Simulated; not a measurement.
**SiO2 (P3_121): C_O, q = −2**

One charge state (−2) of a substitutional impurity in SiO2 (P3_121), run in a cell of 72 host atoms with 1 O taken out and 1 C put in.

Calculated with an electronic-structure code; plane-wave PAW DFT, r2SCAN; relaxation and single points of a defect supercell at fixed charge in a uniform background.

**1. Starting point**

The cell holds 72 atoms: 24 Si, 47 O and 1 C. Its edges and angles: a = 9.842 Å, b = 9.842 Å, c = 10.833 Å, α = 90.0°, β = 90.0°, γ = 120.0°. It derives from SiO2 (space group P3_121). Nearest the centre at fractional (0.293, 0.428, 0.559): C14 at 0.00 Å, Si10 at 1.61 Å, Si30 at 1.62 Å, O16 at 2.62 Å, O34 at 2.62 Å, O9 at 2.62 Å, O35 at 2.64 Å, O4 at 2.65 Å. The cell carries charge −2.

As a file:

```xyz
72
Lattice="9.8422 0.0000 0.0000 -4.9211 8.5236 0.0000 0.0000 0.0000 10.8331" Properties=species:S:1:pos:R:3 pbc="T T T"
Si    1.3066    2.2631    0.0000
Si   -1.1539    1.9987    3.6110
Si    2.3079    0.0000    1.8055
O     0.3072    1.7610    4.2497
O     0.7818    3.6474    0.6387
O    -1.0891    3.1152    2.4442
O     1.3715    1.1466    1.1668
O     3.2424    0.6144    2.9723
O     2.7678    2.5008    4.7778
Si    1.3066    2.2631    5.4165
Si   -1.1539    1.9987    9.0276
Si    2.3079    0.0000    7.2220
O     0.3072    1.7610    9.6663
C     0.7818    3.6474    6.0552
O    -1.0891    3.1152    7.8608
O     1.3715    1.1466    6.5833
O     3.2424    0.6144    8.3889
O     2.7678    2.5008   10.1944
Si   -1.1539    6.5249    0.0000
Si   -3.6145    6.2605    3.6110
Si   -0.1527    4.2618    1.8055
O    -2.1533    6.0228    4.2497
O    -1.6787    7.9092    0.6387
O    -3.5496    7.3770    2.4442
O    -1.0891    5.4084    1.1668
O     0.7818    4.8762    2.9723
O     0.3072    6.7626    4.7778
Si   -1.1539    6.5249    5.4165
Si   -3.6145    6.2605    9.0276
Si   -0.1527    4.2618    7.2220
O    -2.1533    6.0228    9.6663
O    -1.6787    7.9092    6.0552
O    -3.5496    7.3770    7.8608
O    -1.0891    5.4084    6.5833
O     0.7818    4.8762    8.3889
O     0.3072    6.7626   10.1944
Si    6.2277    2.2631    0.0000
Si    3.7672    1.9987    3.6110
Si    7.2290    0.0000    1.8055
O     5.2283    1.7610    4.2497
O     5.7029    3.6474    0.6387
O     3.8320    3.1152    2.4442
O     6.2926    1.1466    1.1668
O     8.1635    0.6144    2.9723
O     7.6889    2.5008    4.7778
Si    6.2277    2.2631    5.4165
Si    3.7672    1.9987    9.0276
Si    7.2290    0.0000    7.2220
O     5.2283    1.7610    9.6663
O     5.7029    3.6474    6.0552
O     3.8320    3.1152    7.8608
O     6.2926    1.1466    6.5833
O     8.1635    0.6144    8.3889
O     7.6889    2.5008   10.1944
Si    3.7672    6.5249    0.0000
Si    1.3066    6.2605    3.6110
Si    4.7684    4.2618    1.8055
O     2.7678    6.0228    4.2497
O     3.2424    7.9092    0.6387
O     1.3715    7.3770    2.4442
O     3.8320    5.4084    1.1668
O     5.7029    4.8762    2.9723
O     5.2283    6.7626    4.7778
Si    3.7672    6.5249    5.4165
Si    1.3066    6.2605    9.0276
Si    4.7684    4.2618    7.2220
O     2.7678    6.0228    9.6663
O     3.2424    7.9092    6.0552
O     1.3715    7.3770    7.8608
O     3.8320    5.4084    6.5833
O     5.7029    4.8762    8.3889
O     5.2283    6.7626   10.1944
```

Screening for the image-charge correction: ε∞ = (2.49, 2.49, 2.52), ε0 = (4.64, 4.64, 4.86), computed on the host (DFPT, PBEsol, on the r2SCAN cell), and a cell off the functional's own equilibrium shifts the ionic part.

The cell's shortest repeat is 9.8 Å.

**2. Geometry, r2SCAN**

Each atom starts 0.05 Å or so off its site in a random direction. Forces are taken at one point at (¼, ¼, ¼). The cell holds 2 electrons more than the neutral one, with a uniform background that keeps it neutral on the whole.

Contents of qm2.relax/input.yaml:

```yaml
crystal:
  lattice:
    - [4.92110207, 0.0, 0.0]
    - [-2.46055103, 4.2617994, 0.0]
    - [0.0, 0.0, 5.41653476]
  atoms:
    - { symbol: Si, position: [0.53102872, 0.53102872, 0.0] }
    - { symbol: Si, position: [0.0, 0.46897128, 0.66666667] }
    - { symbol: Si, position: [0.46897128, 0.0, 0.33333333] }
    - { symbol: O, position: [0.26903805, 0.413213, 0.78458424] }
    - { symbol: O, position: [0.586787, 0.85582505, 0.11791757] }
    - { symbol: O, position: [0.14417495, 0.73096195, 0.4512509] }
    - { symbol: O, position: [0.413213, 0.26903805, 0.21541576] }
    - { symbol: O, position: [0.73096195, 0.14417495, 0.5487491] }
    - { symbol: O, position: [0.85582505, 0.586787, 0.88208243] }
  supercell: [2, 2, 2]
  defects: [{ substitution: { at: 13, symbol: C } }]
total_charge: -2
basis:
  ecutwfc: 500
  xc_grid: 2
hamiltonian:
  xc: r2scan
  pseudopotentials: { kind: paw, paw: { folder: soft_1 } }
kpoints:
  mp_grid: { grid: [1, 1, 1], shift: [0.25, 0.25, 0.25] }
scf:
  occupations: { method: fixed }
  max_iter: 100
output:
  forces: true
  charged_corrections: { epsilon: [2.49, 2.49, 2.52], static_epsilon: [4.64, 4.64, 4.86] }
relax:
  f_tol: 0.02
  max_steps: 80
  random_displacement: { amplitude: 0.05, seed: 3746 }
checkpoint:
  write: "../qm2.relax.run"
  compress: false
  write_wavefunctions: true
  write_every: 100000
```

On the command line:

```sh
> dft run input.yaml --threads 4 --pin off --max-ram 15073MiB --backend cpu --events-out ev --progress --plain --runs-dir out
```

Numbers of over 12 decimals in the logs are rounded to 6 here.

Output:

```text
[... repeated set-up lines and file paths are left out, and long positions are rounded to six places ...]
Engine: dft, aarch64-unknown-linux-gnu
Pseudopotentials: kind: paw
Pseudopotential: Si, paw, valence charge 4, recommended cutoff 500 eV (meta_gga), soft_1/Si.paw
Pseudopotential: O, paw, valence charge 6, recommended cutoff 500 eV (meta_gga), soft_1/O.paw
Pseudopotential: C, paw, valence charge 4, recommended cutoff 500 eV (meta_gga), soft_1/C.paw
Functional definition: r2SCAN
  parameter k0 = 0.174
  parameter k1 = 0.065
  parameter a1 = 4.9479
  exchange = r2scan_x(k0 = k0, k1 = k1, a1 = a1)
  correlation = r2scan_c
Crystal: 72 atoms, lattice volume = 908.797 Å³
Basis set: ecut = 500 eV, 23025 PW (Γ), exchange–correlation on 144×144×160 points (8 copies of the dense FFT grid, shifted against one another)
Bands: 264, of which v1, the nominal top of the filled ones, is band 192 counted from 1 (191 counted from 0)
Symmetry: 1 space group operations
k-points: 1
Non-local potential: Si, projectors of the file, l = 0: 2, l = 1: 2, l = 2: 1
Non-local potential: O, projectors of the file, l = 0: 2, l = 1: 2, l = 2: 1
Non-local potential: C, projectors of the file, l = 0: 2, l = 1: 2, l = 2: 1
PAW form: soft (Blöchl's): semilocal exchange-correlation on the pseudo side does not see the compensation charge
PAW frozen core: Si, regenerated for the run's functional (the file was generated under x = pbe(κ = 0.804, μ = 0.219515), c = pbe(β = 0.066725))
PAW frozen core: O, regenerated for the run's functional (the file was generated under x = pbe(κ = 0.804, μ = 0.219515), c = pbe(β = 0.066725))
PAW frozen core: C, regenerated for the run's functional (the file was generated under x = pbe(κ = 0.804, μ = 0.219515), c = pbe(β = 0.066725))
PAW one-centre angular grid: Si, 302 points (default); XC on 160 Gauss nodes
PAW one-centre angular grid: O, 302 points (default); XC on 160 Gauss nodes
PAW one-centre angular grid: C, 302 points (default); XC on 219 of its mesh's 2255 points in the sphere
Initial density: superposition of atomic densities (chi_scale 0.1, normalization cell, long waves kept (reshape's long-wave potential 0.32 eV rms))
Initial wavefunctions: pseudopotential atomic-orbital guess
Functional: x = r2scan, c = r2scan; τ floored in thin density (d = 2e-4 eV/Å³)
SCF iter   1: F=—  HF=-42416.665274 eV  |F-HF|=—  |Δ(HF+E_count)|=         —  Δρ=1.25e-1  dr2=1.58e2  dr2_τ=1.66e1  ethr=3.10e-3  ⟨swp⟩=5.0  Hψ=926  notcnv=0  defer=69
preconditioner: auto → Resta (q_TF=auto, 2.363 Å⁻¹)  ε∞=2.6  [insulator: Δε(μ)=8.170 eV  Ē_g=19.085 eV  n_scr=212 (ndim 8)  ℏωp=24.1 eV  f_vac=0.003  ε∞_Penn≈2.6]
SCF iter   2: F=—  HF=-42379.104746 eV  |F-HF|=—  |Δ(HF+E_count)|=    3.76e1  Δρ=4.37e-2  dr2=1.39e1  dr2_τ=2.83e0  ethr=3.10e-3  ⟨swp⟩=4.0  Hψ=619  notcnv=0  defer=69
SCF iter   3: F=—  HF=-42380.572241 eV  |F-HF|=—  |Δ(HF+E_count)|=    1.47e0  Δρ=2.07e-2  dr2=2.50e0  dr2_τ=1.64e-1  ethr=3.10e-3  ⟨swp⟩=3.0  Hψ=281  notcnv=0  defer=70
SCF iter   4: F=—  HF=-42380.964097 eV  |F-HF|=—  |Δ(HF+E_count)|=   3.92e-1  Δρ=7.03e-3  dr2=5.29e-1  dr2_τ=8.27e-2  ethr=6.51e-4  ⟨swp⟩=3.0  Hψ=381  notcnv=0  defer=70
SCF iter   5: F=—  HF=-42380.978881 eV  |F-HF|=—  |Δ(HF+E_count)|=   1.48e-2  Δρ=5.03e-3  dr2=8.44e-1  dr2_τ=1.63e-2  ethr=1.38e-4  ⟨swp⟩=3.0  Hψ=423  notcnv=0  defer=70
SCF iter   6: F=—  HF=-42380.942498 eV  |F-HF|=—  |Δ(HF+E_count)|=   3.64e-2  Δρ=1.29e-3  dr2=4.50e-2  dr2_τ=3.62e-3  ethr=1.38e-4  ⟨swp⟩=2.0  Hψ=277  notcnv=0  defer=70
SCF iter   7: F=—  HF=-42380.946093 eV  |F-HF|=—  |Δ(HF+E_count)|=   3.60e-3  Δρ=1.17e-3  dr2=5.17e-2  dr2_τ=3.05e-4  ethr=1.17e-5  ⟨swp⟩=2.0  Hψ=201  notcnv=0  defer=70
SCF iter   8: F=—  HF=-42380.945310 eV  |F-HF|=—  |Δ(HF+E_count)|=   7.83e-4  Δρ=1.08e-3  dr2=4.29e-2  dr2_τ=1.58e-4  ethr=1.17e-5  ⟨swp⟩=1.0  Hψ=196  notcnv=0  defer=70
SCF iter   9: F=—  HF=-42380.942436 eV  |F-HF|=—  |Δ(HF+E_count)|=   2.87e-3  Δρ=7.59e-4  dr2=2.13e-2  dr2_τ=1.18e-4  ethr=1.12e-5  ⟨swp⟩=2.0  Hψ=198  notcnv=0  defer=68
SCF iter  10: F=—  HF=-42380.940514 eV  |F-HF|=—  |Δ(HF+E_count)|=   1.92e-3  Δρ=4.40e-4  dr2=7.05e-3  dr2_τ=5.86e-5  ethr=5.55e-6  ⟨swp⟩=2.0  Hψ=198  notcnv=0  defer=68
SCF iter  11: F=—  HF=-42380.940441 eV  |F-HF|=—  |Δ(HF+E_count)|=   7.29e-5  Δρ=9.75e-5  dr2=2.80e-4  dr2_τ=7.24e-6  ethr=1.84e-6  ⟨swp⟩=3.0  Hψ=210  notcnv=0  defer=70
SCF iter  12: F=—  HF=-42380.940426 eV  |F-HF|=—  |Δ(HF+E_count)|=   1.53e-5  Δρ=2.92e-5  dr2=2.96e-5  dr2_τ=2.33e-7  ethr=7.28e-8  ⟨swp⟩=2.0  Hψ=327  notcnv=0  defer=68
SCF iter  13: F=-42380.940415 eV  HF=-42380.940423 eV  |F-HF|=7.54e-6  |Δ(HF+E_count)|=   2.88e-6  Δρ=1.47e-5  dr2=8.45e-6  dr2_τ=9.27e-8  ethr=2.60e-9  ⟨swp⟩=5.0  Hψ=796  notcnv=0
SCF 1 converged in 13 iterations: F = -42380.940415 eV  dr2 = 8.45e-6
  greatest PAW one-centre occupation: 0.875 electrons in one spin orbital (limit 2), on the O atom at site 41 (counted from 0), in its partial waves of l = 0
relax step   1: F+E_penalty+E_count = -42380.94041538 eV  Δ(F+E_penalty+E_count) = +0.000e0 eV  max|allowed force component| = 5.479e0 eV/Å  Δτ_max = 0.0000 Å  (13 SCF iters, dr2 threshold 1.00e-5 eV, accepted)
[... the SCF cycles and remarks between the steps are left out from here to the last step ...]
relax step   2: F+E_penalty+E_count = -42384.14369288 eV  Δ(F+E_penalty+E_count) = -3.203e0 eV  max|allowed force component| = 3.344e0 eV/Å  Δτ_max = 0.1024 Å  (6 SCF iters, dr2 threshold 1.00e-4 eV, accepted)
relax step   3: F+E_penalty+E_count = -42386.75650998 eV  Δ(F+E_penalty+E_count) = -2.613e0 eV  max|allowed force component| = 1.062e0 eV/Å  Δτ_max = 0.1949 Å  (6 SCF iters, dr2 threshold 1.00e-4 eV, accepted)
relax step   4: F+E_penalty+E_count = -42387.12466255 eV  Δ(F+E_penalty+E_count) = -3.682e-1 eV  max|allowed force component| = 6.695e-1 eV/Å  Δτ_max = 0.2000 Å  (6 SCF iters, dr2 threshold 1.00e-4 eV, accepted)
relax step   5: F+E_penalty+E_count = -42387.23049331 eV  Δ(F+E_penalty+E_count) = -1.058e-1 eV  max|allowed force component| = 3.462e-1 eV/Å  Δτ_max = 0.0996 Å  (6 SCF iters, dr2 threshold 4.52e-5 eV, accepted)
relax step   6: F+E_penalty+E_count = -42387.23981921 eV  Δ(F+E_penalty+E_count) = -9.326e-3 eV  max|allowed force component| = 7.309e-2 eV/Å  Δτ_max = 0.0169 Å  (5 SCF iters, dr2 threshold 3.20e-5 eV, accepted)
relax step   7: F+E_penalty+E_count = -42387.24221374 eV  Δ(F+E_penalty+E_count) = -2.395e-3 eV  max|allowed force component| = 1.158e-1 eV/Å  Δτ_max = 0.0454 Å  (8 SCF iters, accepted)
relax step   8: F+E_penalty+E_count = -42387.24636744 eV  Δ(F+E_penalty+E_count) = -4.154e-3 eV  max|allowed force component| = 6.588e-2 eV/Å  Δτ_max = 0.0203 Å  (6 SCF iters, dr2 threshold 8.38e-7 eV, accepted)
relax step   9: F+E_penalty+E_count = -42387.24711900 eV  Δ(F+E_penalty+E_count) = -7.516e-4 eV  max|allowed force component| = 4.407e-2 eV/Å  Δτ_max = 0.0138 Å  (6 SCF iters, dr2 threshold 1.41e-6 eV, accepted)
relax step  10: F+E_penalty+E_count = -42387.24755470 eV  Δ(F+E_penalty+E_count) = -4.357e-4 eV  max|allowed force component| = 1.686e-2 eV/Å  Δτ_max = 0.0176 Å  (6 SCF iters, dr2 threshold 6.29e-7 eV, accepted)
iter 1 solved again at ethr=4.02e-11 eV; its pass at ethr=3.10e-3 eV (dr2=1.54e-7 eV) is discarded
SCF iter   1: F=—  HF=-42387.247555 eV  |F-HF|=—  |Δ(HF+E_count)|=         —  Δρ=4.64e-6  dr2=1.55e-7  dr2_τ=1.34e-8  ethr=4.02e-11  ⟨swp⟩=1.0  Hψ=601  notcnv=0  defer=68
SCF iter   2: F=-42387.247555 eV  HF=-42387.247555 eV  |F-HF|=1.95e-8  |Δ(HF+E_count)|=   4.83e-9  Δρ=2.00e-6  dr2=3.57e-8  dr2_τ=2.25e-9  ethr=2.60e-11  ⟨swp⟩=3.0  Hψ=903  notcnv=0
SCF 11 converged in 2 iterations: F = -42387.247555 eV  dr2 = 3.57e-8
relax step  11: F+E_penalty+E_count = -42387.24755474 eV  Δ(F+E_penalty+E_count) = -3.952e-8 eV  max|allowed force component| = 1.688e-2 eV/Å  Δτ_max = 0.0000 Å  (2 SCF iters, accepted)
NSCF: frozen V_eff on 1 k-points
the band table was solved once a step of the walk had ended and its energy, with any forces and stress, was formed, with the checks that follow a solve (1424 applications of the Hamiltonian). They found nothing against the state; [...]
iter 1 solved again at ethr=9.29e-12 eV; its pass at ethr=3.10e-3 eV (dr2=3.57e-8 eV) is discarded
SCF iter   1: F=—  HF=-42387.247555 eV  |F-HF|=—  |Δ(HF+E_count)|=         —  Δρ=2.00e-6  dr2=3.57e-8  dr2_τ=2.25e-9  ethr=9.29e-12  ⟨swp⟩=1.0  Hψ=734  notcnv=0
SCF iter   2: F=-42387.247555 eV  HF=-42387.247555 eV  |F-HF|=1.04e-8  |Δ(HF+E_count)|=   1.35e-8  Δρ=1.11e-6  dr2=1.36e-8  dr2_τ=3.90e-10  ethr=9.29e-12  ⟨swp⟩=3.0  Hψ=610  notcnv=0
SCF 12 converged in 2 iterations: F = -42387.247555 eV  dr2 = 1.36e-8
NSCF: frozen V_eff on 1 k-points
the band table was solved once a step of the walk had ended and its energy, with any forces and stress, was formed, with the checks that follow a solve (930 applications of the Hamiltonian). They found nothing against the state; [...]
SCF converged after 2 iterations
Free energy (F): -42387.247555 eV
Harris-Foulkes:  -42387.247555 eV  (|F-HF|=1.04e-8)
Internal energy: -42387.247555 eV  (E = F + TS)
E sigma→0 (E₀):  -42387.247555 eV
Fermi energy:    6.498659 eV
--- Per-component energies (eV) ---
  E_band       = -1887.012339
  E_kinetic    = 9338.907213
  E_local      = -23133.106352  (includes V_loc(G=0)·N_el)
  E_nonlocal   = 2967.563112
  E_hartree    = 8497.563015
  E_xc         = -4714.300018
  E_vxc        = -6208.166652  (∫ρ·V_xc dr)
  E_paw        = -20341.888598  (= ΣΔE_a)
  E_vpaw       = -2233.834703  (= ΣTr[D̂ρ^β])
  E_aug_tail   = 0.013316  (compensation charges beyond the density's cutoff)
  E_vtau       = 386.486197  (kinetic-family band-sum trace: ∫τ·v_τ [+ j·A + Jᵃ·Aᵃ] dr)
  E_ewald      = -14998.638841
  E_core_change = -3.360401  (= ΣΔE_core)
  E_smearing   = -0.000000  (= −TS)
  E_closure    = -0.000000  (closes the sum)
  E_deformation_potential = -23.752874  (in the stress; not in F)
  Σ components = -42387.247555   (vs F -42387.247555, Δ=0.00e0)
--- Forces (eV/Å), atoms counted from 1 ---
  atom   1  Si     0.00010277     0.00119902    -0.00009226
  atom   2  Si     0.00671203     0.00085067     0.00023089
  [... 1 atom left out ...]
  atom   4  O     -0.01178508     0.00521640    -0.00022708
  [... 4 atoms left out ...]
  atom   9  O     -0.00227681     0.00165485    -0.00386442
  atom  10  Si     0.00052826    -0.00068509     0.00264467
  [... 3 atoms left out ...]
  atom  14  C      0.00459433    -0.00804406    -0.00174218
  atom  15  O      0.00052788     0.00135292    -0.00434573
  atom  16  O     -0.00788148     0.00765480    -0.00529851
  [... 9 atoms left out ...]
  atom  26  O     -0.00367863     0.00617022    -0.00350454
  [... 3 atoms left out ...]
  atom  30  Si     0.00327962    -0.00074203    -0.00142392
  [... 3 atoms left out ...]
  atom  34  O     -0.00266535     0.00415528    -0.00571770
  atom  35  O      0.00161232     0.00228629     0.00862784
  [... 37 atoms left out ...]
  max |Σ_I F_I| component: 1.19e-3 eV/Å
--- Charged-cell corrections in eV (Makov–Payne, q = -2.000 e, ε = [4.640, 4.640, 4.860]) ---
  F (periodic)     = -42387.247555  (uncorrected; the corrections below are reported, never added to it)
  E_corr1          = +1.791898  (monopole, q²α_M/2ε̄L, of the cell on which ε is isotropic)
  F Makov-Payne    = -42385.455657  (F + E_corr1; no measured alignment; for a localised charge, not one spread in a band: unchecked)
  no potential alignment in this run, which stands beside a crystal: run the host's input off dft write-host-input, and read the two finished runs by dft place-levels (neither reads a slab, a wire or a sheet, whose cell leaves a vacuum)
--- Band table (eV) ---
  k-point 0: bands = ["-18.3605", "-18.2510", "-18.1629", "-18.1230", [... 256 left out ...] "14.8977", "14.9628", "14.9736", "15.0314"]
--- Relaxed structure (11 steps of the walk, 11 accepted, 0 SCFs on fresh bases) ---
  F+E_penalty+E_count = -42387.24755474 eV   max|allowed force component| = 1.688e-2 eV/Å
  atoms:
    - { symbol: Si, position: [0.261131, 0.261147, -0.003811] }
    - { symbol: Si, position: [0.010943, 0.229641, 0.336387] }
    [... 1 atom left out ...]
    - { symbol: O, position: [0.142504, 0.193196, 0.386011] }
    [... 4 atoms left out ...]
    - { symbol: O, position: [0.431180, 0.279043, 0.446807] }
    - { symbol: Si, position: [0.278136, 0.293596, 0.498093] }
    [... 3 atoms left out ...]
    - { symbol: C, position: [0.315441, 0.480001, 0.522978] }
    - { symbol: O, position: [0.072948, 0.376835, 0.724061] }
    - { symbol: O, position: [0.210891, 0.154059, 0.610269] }
    [... 9 atoms left out ...]
    - { symbol: O, position: [0.370868, 0.580480, 0.259917] }
    [... 3 atoms left out ...]
    - { symbol: Si, position: [0.240628, 0.512669, 0.653952] }
    [... 3 atoms left out ...]
    - { symbol: O, position: [0.207254, 0.663711, 0.630566] }
    - { symbol: O, position: [0.352112, 0.573494, 0.783674] }
    [... 37 atoms left out ...]
```

Wall time 3.3 min (4 threads of Arm Neoverse V1, shared host); peak memory 2.1 GiB.

The steps of the relaxation:

```
step  energy less that of the first step (eV)  largest force component (eV/Å)
   1                                   0.0000                          5.4791
   2                                  -3.2033                          3.3443
   3                                  -5.8161                          1.0619
   4                                  -6.1842                          0.6695
   5                                  -6.2901                          0.3462
   6                                  -6.2994                          0.0731
   7                                  -6.3018                          0.1158
   8                                  -6.3060                          0.0659
   9                                  -6.3067                          0.0441
  10                                  -6.3071                          0.0169
  11                                  -6.3071                          0.0169
```

The atoms that moved most (Å, from the sites as typed, ahead of the random displacement, the mean shift of all atoms taken out):

```csv
atom,dx,dy,dz,length
C14,-0.040,0.446,-0.385,0.590
O34,-0.138,0.250,0.252,0.381
Si10,-0.015,0.241,-0.016,0.242
O32,-0.148,0.093,-0.106,0.204
O4,0.144,-0.113,-0.063,0.193
Si56,-0.068,-0.090,0.156,0.192
O16,-0.055,0.168,0.032,0.180
O35,-0.139,0.014,0.105,0.175
```

The largest force component ends at 0.0169 eV/Å, within the tolerance of 0.02 eV/Å. The energy fell by 6.31 eV, counted from the randomly displaced start.

Neighbours of C14 at the end:

```
atom  distance (Å)
Si30         1.702
Si10         1.703
 O34         2.773
  O9         2.854
Si56         2.861
  O4         2.874
 O35         2.936
 O27         2.975
 O26         2.976
 O16         2.991
 O15         3.008
```

[end of part 1 of 2]

[Logs are printed without paths, hosts, clocks, repeated set-up lines and the standing remarks that a program may print on its own settings, such as how far it seeks lower states.]

[Hosts, paths, dates, database ids (printed as entryN), source tags and the programs' standing remarks are cut or masked in the printed files.]

[A defect's name tells the site on which it was built; relaxed atoms can leave that site.]

[For some hosts the program warned that the k-mesh of the response run may be too coarse for force constants and the static dielectric constant; such warnings are not shown here.]
